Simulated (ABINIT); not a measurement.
# Diamond (Fd-3m, 2 atoms a cell): G0W0 with ABINIT, start to end, part 2 of 3

Aim: the G0W0 gap of Diamond (Fd-3m, 2 atoms a cell) on PBE, step by step.

ABINIT 10.8.3; PBE and many-body steps on it, plane waves. Known limits of the many-body steps: not at the basis limit; coarse k mesh.

So far. Step 2 (Ground state): The gap is indirect, with the least direct gap 1.40 eV higher.

### Step 3. Bands along the symmetry lines

Level of this step: DFT, PBE, plane waves, norm-conserving pseudopotentials (ABINIT).

The cheap functional maps the bands first; the places of the edges decide which points the dearer methods must see.

The input, run.abi:

```
acell 3*1.0 Angstrom
rprim 
  -0.000000000000 1.783370000000 1.783370000000
  1.783370000000 -0.000000000000 1.783370000000
  1.783370000000 1.783370000000 0.000000000000
ntypat 1
znucl 6
natom 2
typat 1 1
xred 
  -0.000000000000 0.000000000000 0.000000000000
  0.250000000000 0.250000000000 0.250000000000
pp_dirpath "pseudos"
pseudos "C.upf"
ecut 37
iscf -2
irdden 1
kptopt 0
nkpt 50
kpt 
  0.00000000 0.00000000 0.00000000
  0.06250000 0.00000000 0.06250000
  0.12500000 0.00000000 0.12500000
  0.18750000 0.00000000 0.18750000
  0.25000000 0.00000000 0.25000000
  0.31250000 0.00000000 0.31250000
  0.37500000 0.00000000 0.37500000
  0.43750000 0.00000000 0.43750000
  0.50000000 0.00000000 0.50000000
  0.51562500 0.03125000 0.51562500
  0.53125000 0.06250000 0.53125000
  0.54687500 0.09375000 0.54687500
  0.56250000 0.12500000 0.56250000
  0.57812500 0.15625000 0.57812500
  0.59375000 0.18750000 0.59375000
  0.60937500 0.21875000 0.60937500
  0.62500000 0.25000000 0.62500000
  0.37500000 0.37500000 0.75000000
  0.32812500 0.32812500 0.65625000
  0.28125000 0.28125000 0.56250000
  0.23437500 0.23437500 0.46875000
  0.18750000 0.18750000 0.37500000
  0.14062500 0.14062500 0.28125000
  0.09375000 0.09375000 0.18750000
  0.04687500 0.04687500 0.09375000
  0.00000000 0.00000000 0.00000000
  0.06250000 0.06250000 0.06250000
  0.12500000 0.12500000 0.12500000
  0.18750000 0.18750000 0.18750000
  0.25000000 0.25000000 0.25000000
  0.31250000 0.31250000 0.31250000
  0.37500000 0.37500000 0.37500000
  0.43750000 0.43750000 0.43750000
  0.50000000 0.50000000 0.50000000
  0.50000000 0.46875000 0.53125000
  0.50000000 0.43750000 0.56250000
  0.50000000 0.40625000 0.59375000
  0.50000000 0.37500000 0.62500000
  0.50000000 0.34375000 0.65625000
  0.50000000 0.31250000 0.68750000
  0.50000000 0.28125000 0.71875000
  0.50000000 0.25000000 0.75000000
  0.50000000 0.21875000 0.71875000
  0.50000000 0.18750000 0.68750000
  0.50000000 0.15625000 0.65625000
  0.50000000 0.12500000 0.62500000
  0.50000000 0.09375000 0.59375000
  0.50000000 0.06250000 0.56250000
  0.50000000 0.03125000 0.53125000
  0.50000000 0.00000000 0.50000000
istwfk *1
nband 11
nbdbuf 2
tolwfr 1e-08
nstep 40
prtwf 0
prtvol 0
indata_prefix "in"
outdata_prefix "out"
tmpdata_prefix "tmp"
```

Run with:

```sh
$ OMP_NUM_THREADS=1 mpirun -n 8 abinit run.abi > log
```

Numbers of over 12 decimals in the logs are rounded to 6 here.

The program printed:

```text
.Version 10.8.3 of ABINIT. v10.8.2 released Aug 2026.

 Symmetries : space group Fd -3 m (#227); Bravais cF (face-center cubic)
[... echo of the input left out ...]
== DATASET  1 ==================================================================
-   mpi_nproc: 8, omp_nthreads: 1 (-1 if OMP is not activated)

--- !DatasetInfo
iteration_state: {dtset: 1, }
dimensions: {natom: 2, nkpt: 50, mband: 11, nsppol: 1, nspinor: 1, nspden: 1, mpw: 869, }
cutoff_energies: {ecut:  37.0, pawecutdg:  -1.0, }
electrons: {nelect:   8.00000000E+00, charge:   0.00000000E+00, occopt:   1.00000000E+00, tsmear:   1.00000000E-02, }

 Real(R)+Recip(G) space primitive vectors, cartesian coordinates (Bohr,Bohr^-1):
 R(1)=  0.0000000  3.3700809  3.3700809  G(1)= -0.1483644  0.1483644  0.1483644
 R(2)=  3.3700809  0.0000000  3.3700809  G(2)=  0.1483644 -0.1483644  0.1483644
 R(3)=  3.3700809  3.3700809  0.0000000  G(3)=  0.1483644  0.1483644 -0.1483644
 Unit cell volume ucvol=  7.6551017E+01 bohr^3
 Angles (23,13,12)=  6.00000000E+01  6.00000000E+01  6.00000000E+01 degrees

 getcut: wavevector=  0.0000  0.0000  0.0000  ngfft=  30  30  30
         ecut(hartree)=     37.000   => boxcut(ratio)=   2.30135

 getcut : COMMENT -
  Note that boxcut > 2.2 ; recall that boxcut=Gcut(box)/Gcut(sphere) = 2
  is sufficient for exact treatment of convolution.
  Such a large boxcut is a waste : you could raise ecut
  e.g. ecut=   48.989798 Hartrees makes boxcut=2

--- Pseudopotential description ------------------------------------------------
- C Generated using ONCVPSP code by D. R. Hamann
-  6.00000   4.00000  171031                  znucl, zion, pspdat
12 -101130 1 -1 1248                          pspcod,pspxc,lmax,lloc,mmax
     nproj     2     2
  pspatm : epsatm=    4.31346680
         --- l  ekb(1:nproj) -->
             0    6.481548    0.385504
             1   -4.199961   -0.877517
 pspatm: atomic psp has been read  and splines computed

--------------------------------------------------------------------------------

================================================================================
 prteigrs : about to open file out_EIG
 Non-SCF case, kpt    1 (  0.00000  0.00000  0.00000), residuals and eigenvalues=
  1.15E-09  2.46E-09  4.10E-09  2.15E-09  4.34E-09  5.45E-09  5.76E-09  7.98E-09
  1.34E-09  3.49E-05  6.89E-05
 -4.1145E-01  3.7825E-01  3.7825E-01  3.7825E-01  5.8499E-01  5.8499E-01
  5.8499E-01  8.6809E-01  1.0874E+00  1.3653E+00  1.3654E+00
 Non-SCF case, kpt    2 (  0.06250  0.00000  0.06250), residuals and eigenvalues=
  7.88E-10  1.10E-09  7.57E-09  2.53E-09  1.51E-09  8.03E-09  2.52E-09  3.02E-09
[...]
-4.0615E-01  3.5790E-01  3.5790E-01  3.6537E-01  5.8087E-01  6.0988E-01
  6.0988E-01  8.7151E-01  1.0967E+00  1.2471E+00  1.3838E+00
 Non-SCF case, kpt    3 (  0.12500  0.00000  0.12500), residuals and eigenvalues=
  7.80E-09  1.48E-09  6.89E-09  3.60E-09  1.79E-09  4.36E-09  6.20E-09  7.96E-09
[...]
-3.9029E-01  3.1478E-01  3.1478E-01  3.2957E-01  5.7006E-01  6.6644E-01
  6.6644E-01  8.6803E-01  1.1220E+00  1.1457E+00  1.3923E+00
[...]
Non-SCF case, kpt   49 (  0.50000  0.03125  0.53125), residuals and eigenvalues=
[...]
-9.0410E-02 -9.0410E-02  1.4321E-01  1.4321E-01  5.6108E-01  5.6108E-01
  9.9380E-01  9.9380E-01  1.2288E+00  1.2288E+00  1.5680E+00
 Non-SCF case, kpt   50 (  0.50000  0.00000  0.50000), residuals and eigenvalues=
[...]
-9.1260E-02 -9.1260E-02  1.4617E-01  1.4617E-01  5.5561E-01  5.5561E-01
  9.9637E-01  9.9637E-01  1.2321E+00  1.2321E+00  1.5741E+00

--- !ResultsGS
iteration_state: {dtset: 1, }
comment   : Summary of ground state results
lattice_vectors:
- [ -0.0000000,   3.3700809,   3.3700809, ]
- [  3.3700809,  -0.0000000,   3.3700809, ]
- [  3.3700809,   3.3700809,   0.0000000, ]
lattice_lengths: [   4.76601,    4.76601,    4.76601, ]
lattice_angles: [ 60.000,  60.000,  60.000, ] # degrees, (23, 13, 12)
lattice_volume:   7.6551017E+01
convergence: {deltae:  0.000E+00, res2:  0.000E+00, residm:  9.813E-09, diffor:  0.000E+00, }
etotal    :  -1.20374080E+01
entropy   :   0.00000000E+00
fermie    :   3.78251972E-01
cartesian_stress_tensor: null
pressure_GPa: null
xred      :
- [  0.0000E+00,   0.0000E+00,   0.0000E+00,  C]
- [  2.5000E-01,   2.5000E-01,   2.5000E-01,  C]
cartesian_forces: null
force_length_stats: {min: null, max: null, mean: null, }

 Integrated electronic density in atomic spheres:
 ------------------------------------------------
 Atom  Sphere_radius  Integrated_density
[...]
================================================================================

 ----iterations are completed or convergence reached----

 Mean square residual over all n,k,spin=   37.436E-10; max=  98.133E-10
 reduced coordinates (array xred) for    2 atoms
[...]
cartesian coordinates (angstrom) at end:
    1      0.000000     0.000000     0.000000
    2      0.891685     0.891685     0.891685
 length scales=  1.889726125908  1.889726125908  1.889726125908 bohr
              =  1.000000000000  1.000000000000  1.000000000000 angstroms
 prteigrs : about to open file out_EIG
 Eigenvalues (hartree) for nkpt=  50  k points:
 kpt#   1, nband= 11, wtk=  1.00000, kpt=  0.0000  0.0000  0.0000 (reduced coord)
[...]
kpt#   2, nband= 11, wtk=  1.00000, kpt=  0.0625  0.0000  0.0625 (reduced coord)
[...]
kpt#   3, nband= 11, wtk=  1.00000, kpt=  0.1250  0.0000  0.1250 (reduced coord)
[...]
kpt#  49, nband= 11, wtk=  1.00000, kpt=  0.5000  0.0313  0.5313 (reduced coord)
  -0.09041   -0.09041    0.14321    0.14321    0.56108    0.56108    0.99380    0.99380
   1.22880    1.22880    1.56797
 kpt#  50, nband= 11, wtk=  1.00000, kpt=  0.5000  0.0000  0.5000 (reduced coord)
  -0.09126   -0.09126    0.14617    0.14617    0.55561    0.55561    0.99637    0.99637
   1.23206    1.23206    1.57409

== END DATASET(S) ==============================================================
================================================================================

 -outvars: echo values of variables after computation  --------
            nband          11
             nkpt          50
          spgroup         227
 [... the other variables as echoed above ...]

 Calculation completed.
```

Wall time 3.1 s (8 MPI ranks of Arm Neoverse N1, shared host); peak memory 0.42 GiB; 24 s of CPU time.

Numbers from this step:

- gap: 4.190 eV
- k of the valence top: 0, 0, 0
- k of the conduction bottom: 0.375, 0, 0.375
- least direct gap: 5.626 eV

The gap is 4.190 eV, −0.039 eV from the run before at this level.

The electronic bands at the labelled points (eV, zero at the top of the highest filled band; v1 is the highest filled band, c1 the lowest empty one):

```
    point      v4      v3     v2     v1     c1     c2     c3     c4
        Γ  -21.49    0.00   0.00   0.00   5.63   5.63   5.63  13.33
  halfway  -19.21   -4.52  -4.13  -4.13   4.49  10.31  11.62  11.62
        X  -12.78  -12.78  -6.32  -6.32   4.83   4.83  16.82  16.82
  halfway  -12.69  -12.52  -7.58  -6.07   5.06   6.73  16.13  16.47
        U  -12.99  -11.74  -9.33  -5.38   5.74  10.80  14.40  15.64
jump to K  -12.99  -11.74  -9.33  -5.38   5.74  10.80  14.40  15.64
  halfway  -18.93   -6.52  -5.57  -1.75   8.19   8.69  10.10  13.68
        Γ  -21.49    0.00   0.00   0.00   5.63   5.63   5.63  13.33
  halfway  -19.77   -6.60  -1.75  -1.75   7.83   7.83   8.19  14.64
        L  -15.71  -13.39  -2.81  -2.81   8.52   8.52   8.90  15.71
  halfway  -14.70  -12.38  -6.32  -4.70   8.36   9.50  13.08  14.89
        W  -11.99  -11.99  -8.33  -8.33  10.68  10.68  12.35  12.35
  halfway  -12.44  -12.44  -7.33  -7.33   6.94   6.94  15.58  15.58
        X  -12.78  -12.78  -6.32  -6.32   4.83   4.83  16.82  16.82
```

The electronic bands as a text plot (rows in eV, shown from -8.0 to 10.2 only):

```
    9.8 |    +           +    +++                     ++ + +
    9.1 |                       +              +++++++ ++   +
    8.3 |       ++            +++++         +++++++++++
    7.5 |  ++           +   ++     ++      ++
    6.8 |         +    +   +     ++      ++                  +
    6.0 | +               +        +++  +                     +
    5.3 |++++      ++ ++++            ++                       ++
    4.5 |    ++++++++++
    3.7 |
    3.0 |
    2.2 |
    1.5 |
    0.7 |
    0.0 |**                        ******
   -0.8 | *                      **  *  ***
   -1.6 |  **                   *          **
   -2.3 |                     **   **    **  ***
   -3.1 |    *                                  *****
   -3.8 |     **            **   **                 **
   -4.6 |     **           *     **        *          *
   -5.3 |       **       **     *                    * *
   -6.1 |         *******                             *         *
   -6.9 |       **    *       ***           *           *     **
   -7.6 |              *                               * *   *
         Γ           X  U|K            Γ         L        W     X
```

### Step 4. Empty states on the mesh, 6×6×6 mesh, 64 bands

The sums over transitions need many empty states on a uniform mesh; this step solves for them.

The input, run.abi:

```
acell 3*1.0 Angstrom
rprim 
  -0.000000000000 1.783370000000 1.783370000000
  1.783370000000 -0.000000000000 1.783370000000
  1.783370000000 1.783370000000 0.000000000000
ntypat 1
znucl 6
natom 2
typat 1 1
xred 
  -0.000000000000 0.000000000000 0.000000000000
  0.250000000000 0.250000000000 0.250000000000
pp_dirpath "pseudos"
pseudos "C.upf"
ecut 37
ngkpt 6 6 6
nshiftk 1
shiftk 0 0 0
kptopt 1
chksymbreak 0
irdden 1
istwfk *1
nband 64
prtvol 0
optdriver 6
gwr_task "HDIAGO"
paral_kgb 0
occopt 1
indata_prefix "in"
outdata_prefix "out"
tmpdata_prefix "tmp"
```

The program printed:

```text
[banner, memory and clock lines left out]
.Version 10.8.3 of ABINIT. v10.8.2 released Aug 2026.

 Symmetries : space group Fd -3 m (#227); Bravais cF (face-center cubic)
[... echo of the input left out ...]
== DATASET  1 ==================================================================
-   mpi_nproc: 8, omp_nthreads: 1 (-1 if OMP is not activated)

--- !DatasetInfo
iteration_state: {dtset: 1, }
dimensions: {natom: 2, nkpt: 16, mband: 64, nsppol: 1, nspinor: 1, nspden: 1, mpw: 869, }
cutoff_energies: {ecut:  37.0, pawecutdg:  -1.0, }
electrons: {nelect:   8.00000000E+00, charge:   0.00000000E+00, occopt:   1.00000000E+00, tsmear:   1.00000000E-02, }

.Using double precision arithmetic; gwpc =  8

- Reading GS density from: in_DEN

--- Pseudopotential description ------------------------------------------------
- C Generated using ONCVPSP code by D. R. Hamann
-  6.00000   4.00000  171031                  znucl, zion, pspdat
12 -101130 1 -1 1248                          pspcod,pspxc,lmax,lloc,mmax
     nproj     2     2
  pspatm : epsatm=    4.31346680
         --- l  ekb(1:nproj) -->
             0    6.481548    0.385504
             1   -4.199961   -0.877517
 pspatm: atomic psp has been read  and splines computed

   6.90154688E+01                                ecore*ucvol(ha*bohr**3)

 Total charge density [el/Bohr^3]
)     Maximum=    2.9642E-01  at reduced coord.    0.2000    0.2000    0.4333
)     Minimum=    1.3223E-02  at reduced coord.    0.5000    0.5000    0.5000
   Integrated=    8.0000E+00

 === KS gaps after direct diagonalization ===
 Indirect band gap semiconductor
 Fundamental gap:     4.207 (eV)
   VBM:    10.293 (eV) at k: [ 0.0000E+00,  0.0000E+00,  0.0000E+00]
   CBM:    14.500 (eV) at k: [ 3.3333E-01,  3.3333E-01,  0.0000E+00]
 Direct gap:         5.626 (eV) at k: [ 0.0000E+00,  0.0000E+00,  0.0000E+00]

== END DATASET(S) ==============================================================

 -outvars: echo values of variables after computation  --------
           etotal      0.0000000000E+00
            nband          64
             nkpt          16
          spgroup         227
 [... the other variables as echoed above ...]

 Calculation completed.
```

Elapsed: 4.8 s, on 8 MPI ranks; peak memory 0.59 GiB.

This step gave:

```
gap                                                           : 4.207 eV
k of the valence top                                          : 0, 0, 0
k of the conduction bottom                                    : 0.3333, 0.3333, 0
least direct gap                                              : 5.626 eV
k points computed                                             : 16
lowest point of the top converged band, above the valence top : 121.9261 eV
```

On this mesh the gap is 4.207 eV.

### Step 5. Screening, 6×6×6 mesh, 56 bands, screening to 217.7 eV

The RPA dielectric matrix is built and inverted for each q.

This step: RPA screening on PBE, plane waves, norm-conserving pseudopotentials.

Changes to run.abi since step 4:

```diff
@@ -20,10 +20,11 @@
 chksymbreak 0
-irdden 1
 istwfk *1
-nband 64
-prtvol 0
-optdriver 6
-gwr_task "HDIAGO"
-paral_kgb 0
 occopt 1
+irdwfk 1
+optdriver 3
+nband 56
+ecuteps 8
+inclvkb 2
+awtr 1
+symchi 1
 indata_prefix "in"
```

The program printed:

```text
.Version 10.8.3 of ABINIT. v10.8.2 released Aug 2026.

 Symmetries : space group Fd -3 m (#227); Bravais cF (face-center cubic)
[... echo of the input left out ...]
== DATASET  1 ==================================================================
-   mpi_nproc: 8, omp_nthreads: 1 (-1 if OMP is not activated)

--- !DatasetInfo
iteration_state: {dtset: 1, }
dimensions: {natom: 2, nkpt: 16, mband: 56, nsppol: 1, nspinor: 1, nspden: 1, mpw: 869, }
cutoff_energies: {ecut:  37.0, pawecutdg:  -1.0, }
electrons: {nelect:   8.00000000E+00, charge:   0.00000000E+00, occopt:   1.00000000E+00, tsmear:   1.00000000E-02, }

 SCREENING: Calculation of the susceptibility and dielectric matrices

 Based on a program developped by R.W. Godby, V. Olevano, G. Onida, and L. Reining.
 Incorporated in ABINIT by V. Olevano, G.-M. Rignanese, and M. Torrent.
.Using double precision arithmetic ; gwpc =  8

[... cell and pseudopotentials left out ...]
--------------------------------------------------------------------------------

 ==== K-mesh for the wavefunctions ====
 Number of points in the irreducible wedge :    16
[... list of points left out ...]
 Together with 48 symmetry operations and time-reversal symmetry
 yields   216 points in the full Brillouin Zone.

 ==== Q-mesh for the screening function ====
 Number of points in the irreducible wedge :    16
[... list of points left out ...]
 Together with 48 symmetry operations and time-reversal symmetry
 yields   216 points in the full Brillouin Zone.

 setmesh: FFT mesh size selected  =    20x   20x   20
          total number of points  =         8000

 vcoul_init : cutoff-mode = AUXILIARY_FUNCTION
 q-points for optical limit:   1
     1)      0.000010    0.000020    0.000030

- screening: taking advantage of time-reversal symmetry
- Maximum band index for partially occupied states nbvw = 4
- Remaining bands to be divided among processors   nbcw = 52
- Number of bands treated by each node ~6

 Number of electrons calculated from density =    8.0000; Expected =    8.0000
 average of density, n =  0.104505
 r_s =    1.3170
 omega_plasma =   31.1835 [eV]

 calculating chi0 at frequencies [eV] :
  1    0.000000E+00    0.000000E+00
  2    0.000000E+00    3.118352E+01

--------------------------------------------------------------------------------
  q-point number  1        q = ( 0.000000, 0.000000, 0.000000) [r.l.u.]
--------------------------------------------------------------------------------
[... chi0 elements left out ...]
 For q-point:  0.000010 0.000020 0.000030
  dielectric constant =   5.7551
  dielectric constant without local fields =   6.1858

  Average fulfillment of the sum rule on Im[epsilon] for q-point    1 :     86.46  [%]
[... wings left out ...]
  q-point number  2        q = ( 0.166667, 0.000000, 0.000000) [r.l.u.]
--------------------------------------------------------------------------------
[... chi0 elements left out ...]
  Average fulfillment of the sum rule on Im[epsilon] for q-point    2 :     96.61  [%]

 [... 14 further q-points ...]
```

Elapsed: 10 s, on 8 MPI ranks; peak memory 0.7 GiB.

This step gave:

| Property | Result |
| --- | --- |
| ε∞ with local fields, on this mesh, along the program's q direction | 5.755 |
| the same without local fields | 6.186 |
| plasma frequency | 31.18 eV |
| plane waves in the screening matrix | 65 |

Local fields lower ε∞ by 7 %. On a Γ-centred mesh this coarse the value itself is usually too large, while a short band sum pulls it down.

(Continued in part 3 of 3.)

[Paths, hosts, dates, memory and timing lines, banners, echoed tables and standing remarks are left out of the program output.]

[Logs are printed without paths, hosts, clocks, repeated set-up lines and the standing remarks that a program may print on its own settings, such as how far it seeks lower states.]

[Runs of the session that timed out or met a known fault of the program may be left out.]

[Hosts, paths, dates, database ids (printed as entryN), source tags and the programs' standing remarks are cut or masked in the printed files.]

[G0W0 gaps are taken among the corrected bands and points alone; a level outside them can change the order at an edge.]

[Where the unnamed code stands beside ABINIT at settings called matched, ABINIT's density can come from a denser mesh and the files from another edition; pairs whose starting gaps differed by over 0.03 eV were left out, so agreement reads better than it is.]
